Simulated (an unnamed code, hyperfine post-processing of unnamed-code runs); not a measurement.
# 39K NMR of paramagnetic K2NiO2

Wanted: contact shifts and dipolar anisotropies of 39K and 17O in paramagnetic K2NiO2 at 298 K.

Calculated with the unnamed code; DFT, PBEsol+U, plane-wave PAW, default files (PAW set soft_2), collinear spin, scalar-relativistic.

### Step 1. Starting point

The structure is tetragonal, space group I4/mmm (No. 139). Conventional cell: a = 3.953 Å, b = 3.953 Å, c = 12.838 Å, α = 90.00°, β = 90.00°, γ = 90.00°. Nearest to Ni lie 2 O at 1.71 Å. Nearest to K lie 5 O at 2.71 to 2.81 Å. O has 1 Ni at 1.71 Å and 5 K at 2.71 to 2.81 Å nearest. Farther neighbours and most contacts between anions are not listed.

The cell is an entry of the Crystallography Open Database; it need not be the form that is stable at ambient conditions. The run's cell holds 10 atoms, a multiple of the primitive cell, so that one ion can be reversed against another. The atoms were relaxed beforehand at this level of theory at fixed cell, with all moments parallel.

### Step 2. The ferromagnetic state

The hyperfine field is read from the state with all Ni moments parallel, which stands for the saturated paramagnet. A Hubbard U holds the open shell closer to the ion than the plain functional does, which changes how much spin reaches the ligands.

File input.yaml:

```yaml
crystal:
  lattice:
    - [0.0, -7.9056, 0.0]
    - [3.9528, 0.0, 0.0]
    - [-1.9764, 1.9764, 6.4192]
  atoms:
    - { symbol: Ni, position: [0.0, 0.0, 0.0], spin: 2.0 }
    - { symbol: Ni, position: [0.5, 0.0, 0.0], spin: 2.0 }
    - { symbol: K, position: [0.1718484684, 0.3436965415, 0.687393083] }
    - { symbol: K, position: [0.6718484684, 0.3436965415, 0.687393083] }
    - { symbol: K, position: [0.3281515316, 0.6563034585, 0.312606917] }
    - { symbol: K, position: [0.8281515316, 0.6563034585, 0.312606917] }
    - { symbol: O, position: [0.0664452937, 0.1328905702, 0.2657811403] }
    - { symbol: O, position: [0.5664452937, 0.1328905702, 0.2657811403] }
    - { symbol: O, position: [0.4335547063, 0.8671094298, 0.7342188597] }
    - { symbol: O, position: [0.9335547063, 0.8671094298, 0.7342188597] }
magnetization:
  spin_polarized: true
kpoints:
  mp_grid: { grid: [3, 6, 6] }
scf:
  lower_state_search: "off"
  occupations: { method: fermi_dirac, width: 0.02 }
hamiltonian:
  xc: pbesol
  hubbard: [{ species: Ni, l: d, u_eff: 5 }]
output:
  efg:
    contact_densities: true
    quadrupole_moments_barn: { Ni: 0.162, K: 0.0603, O: -0.02558 }
  forces: false
  write_density: true
  write_potential: true
  elf: true
  volumetric_format: npy
```

Launch:

```sh
dft run input.yaml --threads 4 --pin off --max-ram 8192MiB --backend cpu --events-out ev --progress --plain --runs-dir out
```

Numbers of over 12 decimals in the logs are rounded to 6 here.

What it wrote:

```text
[a pick of lines, long numbers rounded; other set-up, energy and force rows are left out]
Functional definition: PBEsol
Crystal: 10 atoms, lattice volume = 200.595 Å³
Basis set: ecut = 420 eV, 3933 PW (Γ)
Symmetry: 8 space group operations
Magnetic group: BNS 139.531 (UNI 1191), of the structure as read, at distance tolerance 5.9e-5 Å
k-points: 34 of 108
Functional: x = pbesol(κ = 0.804, μ = 0.123457), c = pbesol(β = 0.046)
SCF iter   1: F=—  HF=-19916.375073 eV  |F-HF|=—  |Δ(HF+E_count)|=         —  Δρ=1.04e-1 (↑3.34e-2 ↓1.04e-1)  dr2=2.52e1  dr2_m=3.99e0  M=3.987 μB ∫|m|=4.375 μB  β_m=0.30  ethr=3.10e-3  ⟨swp⟩=7.9  Hψ=16193  notcnv=0  defer=1
preconditioner: auto → Resta (q_TF=auto, 2.413 Å⁻¹)  ε∞=4.2  [insulator: Δε(μ)=0.088 eV  Ē_g=12.371 eV  σ=0.020 eV  W_gap=0.79  n_scr=48 (ndim 8)  ℏωp=22.2 eV  f_vac=0.000  D(μ)=0.66/eV (n_scr^D=0)  ε∞_Penn≈4.2]
SCF iter   2: F=—  HF=-19914.512631 eV  |F-HF|=—  |Δ(HF+E_count)|=    1.86e0  Δρ=5.22e-2 (↑4.08e-2 ↓5.22e-2)  dr2=9.85e0  dr2_m=8.19e-1  M=4.000 μB ∫|m|=4.688 μB  β_m=0.30  ethr=3.10e-3  ⟨swp⟩=3.5  Hψ=9157  notcnv=0  defer=190
SCF iter   3: F=—  HF=-19914.234272 eV  |F-HF|=—  |Δ(HF+E_count)|=   2.78e-1  Δρ=3.51e-2 (↑1.83e-2 ↓3.51e-2)  dr2=1.67e0  dr2_m=8.29e-1  M=4.000 μB ∫|m|=4.533 μB  β_m=0.30  ethr=3.10e-3  ⟨swp⟩=3.2  Hψ=8289  notcnv=0  defer=139
SCF iter   4: F=—  HF=-19914.439645 eV  |F-HF|=—  |Δ(HF+E_count)|=   2.05e-1  Δρ=2.30e-2 (↑1.49e-2 ↓2.30e-2)  dr2=9.83e-1  dr2_m=3.73e-1  M=4.000 μB ∫|m|=4.517 μB  β_m=0.65  ethr=1.74e-3  ⟨swp⟩=2.1  Hψ=5204  notcnv=0  defer=295
SCF iter   5: F=—  HF=-19915.185023 eV  |F-HF|=—  |Δ(HF+E_count)|=   7.45e-1  Δρ=3.76e-2 (↑1.10e-2 ↓3.76e-2)  dr2=3.45e0  dr2_m=3.48e-1  M=4.000 μB ∫|m|=4.436 μB  β_m=0.45  ethr=1.02e-3  ⟨swp⟩=4.1  Hψ=8598  notcnv=0  defer=305  recentre
SCF iter   6: F=—  HF=-19914.762310 eV  |F-HF|=—  |Δ(HF+E_count)|=   4.23e-1  Δρ=3.17e-3 (↑2.24e-3 ↓3.17e-3)  dr2=4.63e-2  dr2_m=1.83e-3  M=4.000 μB ∫|m|=4.464 μB  β_m=0.59  ethr=1.02e-3  ⟨swp⟩=2.9  Hψ=9642  notcnv=0  defer=398
SCF iter   7: F=—  HF=-19914.774948 eV  |F-HF|=—  |Δ(HF+E_count)|=   1.26e-2  Δρ=1.27e-3 (↑1.03e-3 ↓1.27e-3)  dr2=1.10e-2  dr2_m=3.60e-4  M=4.000 μB ∫|m|=4.447 μB  β_m=0.62  ethr=4.82e-5  ⟨swp⟩=3.0  Hψ=6828  notcnv=0  defer=411
SCF iter   8: F=—  HF=-19914.778328 eV  |F-HF|=—  |Δ(HF+E_count)|=   3.38e-3  Δρ=5.28e-4 (↑3.36e-4 ↓5.28e-4)  dr2=9.45e-4  dr2_m=1.54e-4  M=4.000 μB ∫|m|=4.440 μB  β_m=0.75  ethr=1.15e-5  ⟨swp⟩=2.4  Hψ=6004  notcnv=0  defer=411
SCF iter   9: F=—  HF=-19914.779295 eV  |F-HF|=—  |Δ(HF+E_count)|=   9.67e-4  Δρ=6.55e-4 (↑1.62e-4 ↓6.55e-4)  dr2=1.13e-3  dr2_m=1.29e-4  M=4.000 μB ∫|m|=4.438 μB  β_m=0.75  ethr=9.84e-7  ⟨swp⟩=2.0  Hψ=5936  notcnv=0  defer=411
SCF iter  10: F=—  HF=-19914.779337 eV  |F-HF|=—  |Δ(HF+E_count)|=   4.26e-5  Δρ=4.38e-5 (↑4.13e-5 ↓4.38e-5)  dr2=9.81e-6  dr2_m=2.05e-7  M=4.000 μB ∫|m|=4.439 μB  β_m=0.88  ethr=9.84e-7  ⟨swp⟩=2.0  Hψ=5405  notcnv=0  defer=411
SCF iter  11: F=—  HF=-19914.779657 eV  |F-HF|=—  |Δ(HF+E_count)|=   3.20e-4  Δρ=3.82e-5 (↑7.41e-6 ↓3.82e-5)  dr2=2.94e-6  dr2_m=5.44e-7  M=4.000 μB ∫|m|=4.439 μB  β_m=0.91  ethr=1.02e-8  ⟨swp⟩=2.0  Hψ=5773  notcnv=0  defer=411
SCF iter  12: F=—  HF=-19914.779657 eV  |F-HF|=—  |Δ(HF+E_count)|=   1.41e-7  Δρ=5.23e-6 (↑4.38e-6 ↓5.23e-6)  dr2=1.31e-7  dr2_m=2.18e-8  M=4.000 μB ∫|m|=4.439 μB  β_m=0.96  ethr=3.06e-9  ⟨swp⟩=2.0  Hψ=4728  notcnv=0  defer=411
SCF iter  13: F=-19914.779657 eV  HF=-19914.779657 eV  |F-HF|=1.22e-9  |Δ(HF+E_count)|=   1.03e-7  Δρ=1.89e-6 (↑9.93e-7 ↓1.89e-6)  dr2=9.70e-9  dr2_m=1.84e-9  M=4.000 μB ∫|m|=4.439 μB  ethr=1.04e-10  ⟨swp⟩=11.6  Hψ=15750  notcnv=0
SCF 1 converged in 13 iterations: F = -19914.779657 eV  dr2 = 9.70e-9
SCF converged after 13 iterations
Magnetization: 4.0000 μB (50.0000 up, 46.0000 down)
Absolute magnetization: 4.4377 μB (∫|ρ↑−ρ↓|, with the PAW one-centre terms)
Per-site moments (μB) at R_I (Å): [(1.320374, 0.703767), (1.320374, 0.703767), (0.00234938, 1.116395), (0.00234938, 1.116395), (0.00234938, 1.116395), (0.00234938, 1.116395), (0.242843, 0.703767), (0.242843, 0.703767), (0.242843, 0.703767), (0.242843, 0.703767)]
Free energy (F): -19914.779657 eV
Fermi energy:    5.026415 eV
--- PAW observables at the nuclei: V_zz in 10²¹ V/m², potentials from the cell's mean, atoms counted from 1 ---
  atom   1  Ni V_zz =    +3.125002   η = 0.0000   by run symmetry: allowed   C_q = +12.2411 MHz
            electrostatic potential = -3562.618492 V   contact ρ = 130142.850664 e/Å³   contact ρ_s (e/Å³): all electrons -2.588106, valence +1.618927
  atom   2  Ni V_zz =    +3.125002   η = 0.0000   by run symmetry: allowed   C_q = +12.2411 MHz
            electrostatic potential = -3562.618492 V   contact ρ = 130142.850664 e/Å³   contact ρ_s (e/Å³): all electrons -2.588106, valence +1.618927
  atom   3  K  V_zz =    +1.439609   η = 0.0000   by run symmetry: allowed   C_q = +2.0990 MHz
            electrostatic potential = -2064.380704 V   contact ρ = 34665.860875 e/Å³   contact ρ_s (e/Å³): all electrons +0.000167, valence +0.001834
  atom   4  K  V_zz =    +1.439609   η = 0.0000   by run symmetry: allowed   C_q = +2.0990 MHz
            electrostatic potential = -2064.380704 V   contact ρ = 34665.860875 e/Å³   contact ρ_s (e/Å³): all electrons +0.000167, valence +0.001834
  atom   5  K  V_zz =    +1.439609   η = 0.0000   by run symmetry: allowed   C_q = +2.0990 MHz
            electrostatic potential = -2064.380704 V   contact ρ = 34665.860875 e/Å³   contact ρ_s (e/Å³): all electrons +0.000167, valence +0.001834
  atom   6  K  V_zz =    +1.439609   η = 0.0000   by run symmetry: allowed   C_q = +2.0990 MHz
            electrostatic potential = -2064.380704 V   contact ρ = 34665.860875 e/Å³   contact ρ_s (e/Å³): all electrons +0.000167, valence +0.001834
  atom   7  O  V_zz =    +0.054958   η = 0.0000   by run symmetry: allowed   C_q = -0.0340 MHz
            electrostatic potential = -619.627718 V   contact ρ = 2144.742353 e/Å³   contact ρ_s (e/Å³): all electrons +0.073863, valence +0.560113
  atom   8  O  V_zz =    +0.054958   η = 0.0000   by run symmetry: allowed   C_q = -0.0340 MHz
            electrostatic potential = -619.627718 V   contact ρ = 2144.742353 e/Å³   contact ρ_s (e/Å³): all electrons +0.073863, valence +0.560113
  atom   9  O  V_zz =    +0.054958   η = 0.0000   by run symmetry: allowed   C_q = -0.0340 MHz
            electrostatic potential = -619.627718 V   contact ρ = 2144.742353 e/Å³   contact ρ_s (e/Å³): all electrons +0.073863, valence +0.560113
  atom  10  O  V_zz =    +0.054958   η = 0.0000   by run symmetry: allowed   C_q = -0.0340 MHz
            electrostatic potential = -619.627718 V   contact ρ = 2144.742353 e/Å³   contact ρ_s (e/Å³): all electrons +0.073863, valence +0.560113
--- Band table (eV; the first three rows and the last of 68) ---
  k-point 0 ↑: bands = ["-99.2641", "-99.2640", "-60.8257", "-60.8257", "-59.2279", "-59.2277", "-59.2277", "-59.2277", "-24.1660", "-24.1163", "-24.1112", "-24.0950", "-12.5614", "-12.4861", "-11.9729", "-11.9060", "-8.0009", "-7.8157", "-7.7758", "-7.7032", "-7.7032", "-7.6028", "-7.5927", "-7.5919", "-7.5810", "-7.5589", "-7.5584", "-7.5584", "-1.4730", "-1.3745", "-1.3288", "-1.3288", "-1.0306", "-0.9139", "0.4899", "0.6025", "0.6211", "0.6795", "1.9328", "2.3459", "2.4300", "2.4544", "2.5988", "2.7881", "2.8418", "2.8418", "3.3677", "3.6933", "3.9183", "3.9183", "7.1135", "8.0219", "9.6950", "10.1279", "10.8599", "10.9472", "10.9507", "11.2037", "11.2815", "12.4412"]
  k-point 1 ↑: bands = ["-99.2641", "-99.2640", "-60.8257", "-60.8257", "-59.2279", "-59.2277", "-59.2277", "-59.2277", "-24.1645", "-24.1163", "-24.1112", "-24.0965", "-12.5616", "-12.4941", "-11.9727", "-11.8985", "-7.9756", "-7.8396", "-7.7449", "-7.7045", "-7.7045", "-7.6196", "-7.5919", "-7.5838", "-7.5828", "-7.5810", "-7.5569", "-7.5569", "-1.4721", "-1.3745", "-1.3308", "-1.3308", "-1.0069", "-0.9173", "0.4897", "0.6024", "0.6210", "0.6795", "1.9571", "2.2420", "2.4140", "2.4423", "2.5988", "2.8099", "2.8475", "2.8475", "3.3657", "3.6934", "3.9215", "3.9215", "7.3432", "8.0063", "9.7199", "10.0560", "10.2961", "10.9386", "10.9521", "11.3521", "11.7640", "12.0009"]
  k-point 2 ↑: bands = ["-99.2641", "-99.2640", "-60.8257", "-60.8257", "-59.2279", "-59.2277", "-59.2277", "-59.2277", "-24.1613", "-24.1163", "-24.1112", "-24.0996", "-12.5616", "-12.5100", "-11.9727", "-11.8837", "-7.9189", "-7.8396", "-7.7449", "-7.7069", "-7.7069", "-7.6394", "-7.6196", "-7.5919", "-7.5828", "-7.5810", "-7.5541", "-7.5541", "-1.4721", "-1.3745", "-1.3348", "-1.3348", "-0.9637", "-0.9173", "0.4893", "0.6024", "0.6210", "0.6796", "1.9571", "2.1357", "2.3778", "2.4140", "2.5988", "2.8099", "2.8583", "2.8583", "3.3657", "3.6934", "3.9274", "3.9274", "7.9191", "8.0063", "9.5541", "9.7199", "9.9443", "10.9386", "10.9521", "11.5947", "11.5947", "11.6359"]
  k-point 33 ↓: bands = ["-97.4770", "-97.4770", "-58.5627", "-58.5627", "-57.7612", "-57.7612", "-57.7611", "-57.7610", "-24.1107", "-24.1046", "-24.1040", "-24.0976", "-12.0836", "-12.0305", "-11.4884", "-11.4240", "-7.8789", "-7.8583", "-7.8141", "-7.7908", "-7.7590", "-7.7003", "-7.6989", "-7.6758", "-7.6635", "-7.6439", "-7.5882", "-7.5757", "-0.2340", "-0.2230", "1.5311", "1.5849", "1.6182", "1.7304", "1.9546", "2.1193", "2.2029", "2.2115", "2.4578", "2.6958", "2.7451", "2.7998", "2.9410", "3.0145", "3.4862", "3.7975", "6.1477", "6.1998", "6.2813", "6.3098", "8.1642", "8.4861", "9.2479", "9.7638", "10.6035", "10.8871", "11.0160", "11.0428", "12.0269", "12.5162"]
Occupation matrices written to <dir>
```

It took 25 s on 4 threads of Arm Neoverse V1, shared host; peak memory 1.1 GiB.

The cell holds 4.00 μB on 2 Ni, so S = 1.00. The contact field is B = (2μ₀/3) μB ρ_s, 7.769 T for 1 e/Å³, and A_iso = γB/(2πS) sums over all ions. The valence part leaves out the polarisation of the shells that the files keep in the core (H has none; for Li and Na most or all inner electrons count as valence):

```tsv
site	atom	atoms in cell	links to Ni	field (T)	valence part (T)	A_iso (MHz)
K	3	4	5 Ni through links of 96° (4) and 180° (1)	0.00130	0.0142	0.00258
O	7	4	bonded to 1 Ni at 1.71 Å	0.574	4.35	-3.31
```

Spin density in the ac plane at fractional y = 0.000, with atoms of Ni within 0.2 Å of it.

Ten even steps from '0' (0.0 e/Å³) to '9' (4.7 e/Å³), each cell a mean:
```
6100000000561000000005
0000000000000000000000
0000000000000000000000
0000000000000000000000
0000000000000000000000
0000000000000000000000
0000000000000000000000
0000000000000000000000
0000000000000000000000
0000000000000000000000
0000000000000000000000
0000000000000000000000
0000000000000000000000
0000000000000000000000
0000000000000000000000
0000000000000000000000
0000000000000000000000
3100000000131000000001
9200000000492000000004
```
Columns run along a (7.9 Å), rows up along c (7.0 Å). Atoms in or near the plane, at fractional coordinates: Ni at (0.00, 0.00), Ni at (0.50, 0.00).

### Step 3. One ion reversed at a time

Above the ordering point the moments are not free: their couplings set the Weiss constant, which scales every shift. Reversing one ion measures these couplings, and shows at once how much of each shift that ion sends.

Edit input.yaml of step 2 so:

```diff
@@ -6,4 +6,4 @@
   atoms:
-    - { symbol: Ni, position: [0.0, 0.0, 0.0], spin: 2.0 }
-    - { symbol: Ni, position: [0.5, 0.0, 0.0], spin: 2.0 }
+    - { symbol: Ni, position: [0.0, 0.0, 0.0], spin: -1.3 }
+    - { symbol: Ni, position: [0.5, 0.0, 0.0], spin: 1.3 }
     - { symbol: K, position: [0.1718484684, 0.3436965415, 0.687393083] }
@@ -31,5 +31 @@
   forces: false
-  write_density: true
-  write_potential: true
-  elf: true
-  volumetric_format: npy
```

What it wrote:

```text
[a pick of lines, long numbers rounded; other set-up, energy and force rows are left out]
[...]
atom   1  Ni V_zz =    +3.121439   η = 0.0187   by run symmetry: allowed   C_q = +12.2271 MHz
[...]
atom   2  Ni V_zz =    +3.121439   η = 0.0187   by run symmetry: allowed   C_q = +12.2271 MHz
[...]
atom   3  K  V_zz =    +1.428497   η = 0.0147   by run symmetry: allowed   C_q = +2.0828 MHz
[...]
atom   4  K  V_zz =    +1.428497   η = 0.0147   by run symmetry: allowed   C_q = +2.0828 MHz
[...]
atom   5  K  V_zz =    +1.428497   η = 0.0147   by run symmetry: allowed   C_q = +2.0828 MHz
[...]
atom   6  K  V_zz =    +1.428497   η = 0.0147   by run symmetry: allowed   C_q = +2.0828 MHz
[...]
atom   7  O  V_zz =    -0.039003   η = 0.1774   by run symmetry: allowed   C_q = +0.0241 MHz
[...]
atom   8  O  V_zz =    -0.039003   η = 0.1774   by run symmetry: allowed   C_q = +0.0241 MHz
[...]
atom   9  O  V_zz =    -0.039003   η = 0.1774   by run symmetry: allowed   C_q = +0.0241 MHz
[...]
atom  10  O  V_zz =    -0.039003   η = 0.1774   by run symmetry: allowed   C_q = +0.0241 MHz
[...]
Occupation matrices written to <dir>
```

Elapsed: 16 s, on 4 threads; peak memory 1 GiB; 63 s of CPU time.

The parallel state has -19914.7797 eV at zero smearing. Each flip reverses one ion with all its periodic images. It gives an energy and, by half the change of the contact field, the share of that set of ions in each shift at 298 K (ppm; atoms of one site can get unlike shares):

```tsv
atom reversed	energy (eV)	change (meV)	K	O
Ni1	-19914.7876	-7.9	-213 / 217	-6.5 / 1730
```

In mean-field theory Θ = ΔE (S + 1) / (6 S k_B): Θ = -31 K. Couplings between an ion and its own images are missing, and in this cell images lie no farther than 1.2 times the shortest distance between magnetic ions, so couplings that may matter are lost and this Θ is not relied on. Θ = 0 is used for the shifts.

### Step 4. Other levels of theory

Spin transfer to the ligands hangs on how far the functional delocalises the open shell, so other levels show how much the fields depend on it.

Contact fields (T) with all moments parallel; times on 4 threads of Arm Neoverse V1, shared host. HSE06 ran on a 2×4×4 mesh, against 3×6×6 for the first row. Each level takes the cutoff that its files ask for.

```tsv
level	moment (μB)	time	K	O
PBEsol +U Ni 5 eV	4.00	25 s	0.00130	0.574
PBEsol	4.00	25 s	-0.0281	0.623
r2SCAN +U Ni 2.5 eV	4.00	68 s	-0.469	2.56
HSE06	4.00	2.8 min	-0.886	2.11
```

### Step 5. From fields to shifts

The shift is δ = B · g μB (S + 1) / (3 k_B (T − Θ)) with g = 2; at 298 K and Θ = 0 K one tesla gives 3005 ppm. The anisotropy is a sum over point dipoles on the Ni ions, scaled alike; on atoms bound to Ni, spin in their own p shell adds an anisotropy that this leaves out.

```tsv
site	nucleus	δ_iso (ppm)	with the calculated Θ	reduced anisotropy (ppm)	asymmetry
K	39K	3.9	3.5	116	0.00
O	17O	1720	1560	2170	0.00
```

The reduced anisotropy is δ_zz − δ_iso, with zz the principal value farthest from δ_iso. The Weiss constant adds its own doubt: exchange couplings from semilocal functionals with a U can miss even their sign, and a Θ lower by 100 K would lower every shift by 25 %.

17O MAS at 4.7 T (27.1 MHz), 40 kHz, 298 K; contact and dipolar shift alone, no orbital or quadrupolar part; lines under 1.5 % of the strongest are left out. Lines of the NMR spectrum (strongest = 100):

```tsv
position (ppm)	label	intensity
250.8	O -1	20
1724.7	O centre	100
3198.6	O +1	13
4672.5	O +2	4.5
```

### Step 6. Summary of results

```json
{"spin of Ni": "1.00", "Weiss constant, mean field (rough, not used)": "-31 K", "39K contact shift at 298 K, Θ = 0 K": "3.9 ppm", "17O contact shift at 298 K, Θ = 0 K": "1720 ppm"}
```

**Reading.** At 298 K the Ni moments shift 39K on K by 3.9 ppm and 17O on O by 1720 ppm, scaled with a pure Curie law. No measured Weiss constant is at hand, and the one from single flips is too rough to scale with, so the shifts are given for a pure Curie law; each 30 K of Θ would move them by about 10 %. The flip reverses only 2 of the 4 nearest couplings; if all are alike and farther ones are small, Θ would be near -61 K, and at 298 K every shift would be 0.83 times the value at Θ = 0. The calculated Θ of -31 K would multiply them by 0.91. Over the levels shown that keep the moment, the field at K runs from -0.886 T (HSE06) to 0.00130 T (PBEsol +U Ni 5 eV); among the sites in the table it changes sign at K. On K the levels differ even in sign, so neither size nor sign of that shift is settled. 2 further runs of this session (trial settings, or flips that did not finish) are not shown. All this holds only well above the ordering temperature and the strongest exchange, neither of which is computed. The orbital (chemical) shift and the pseudocontact shift from g anisotropy are not included. For anions bound to the magnetic ion the point-dipole anisotropy lacks the spin in their own p orbitals, and their lines are broad and relax fast. On O total and valence fields differ by over a quarter of the total (by up to 6.6 times the total); that core part hangs on the functional and on the program's treatment of the cores, and where it exceeds the total neither size nor sign of the shift is settled. The dipole sum is for a spherical crystallite; bulk susceptibility, which broadens real lines, and quadrupolar couplings are left out.

[Logs are printed without paths, hosts, clocks, repeated set-up lines and the standing remarks that a program may print on its own settings, such as how far it seeks lower states.]

[Hosts, paths, dates, database ids (printed as entryN), source tags and the programs' standing remarks are cut or masked in the printed files.]
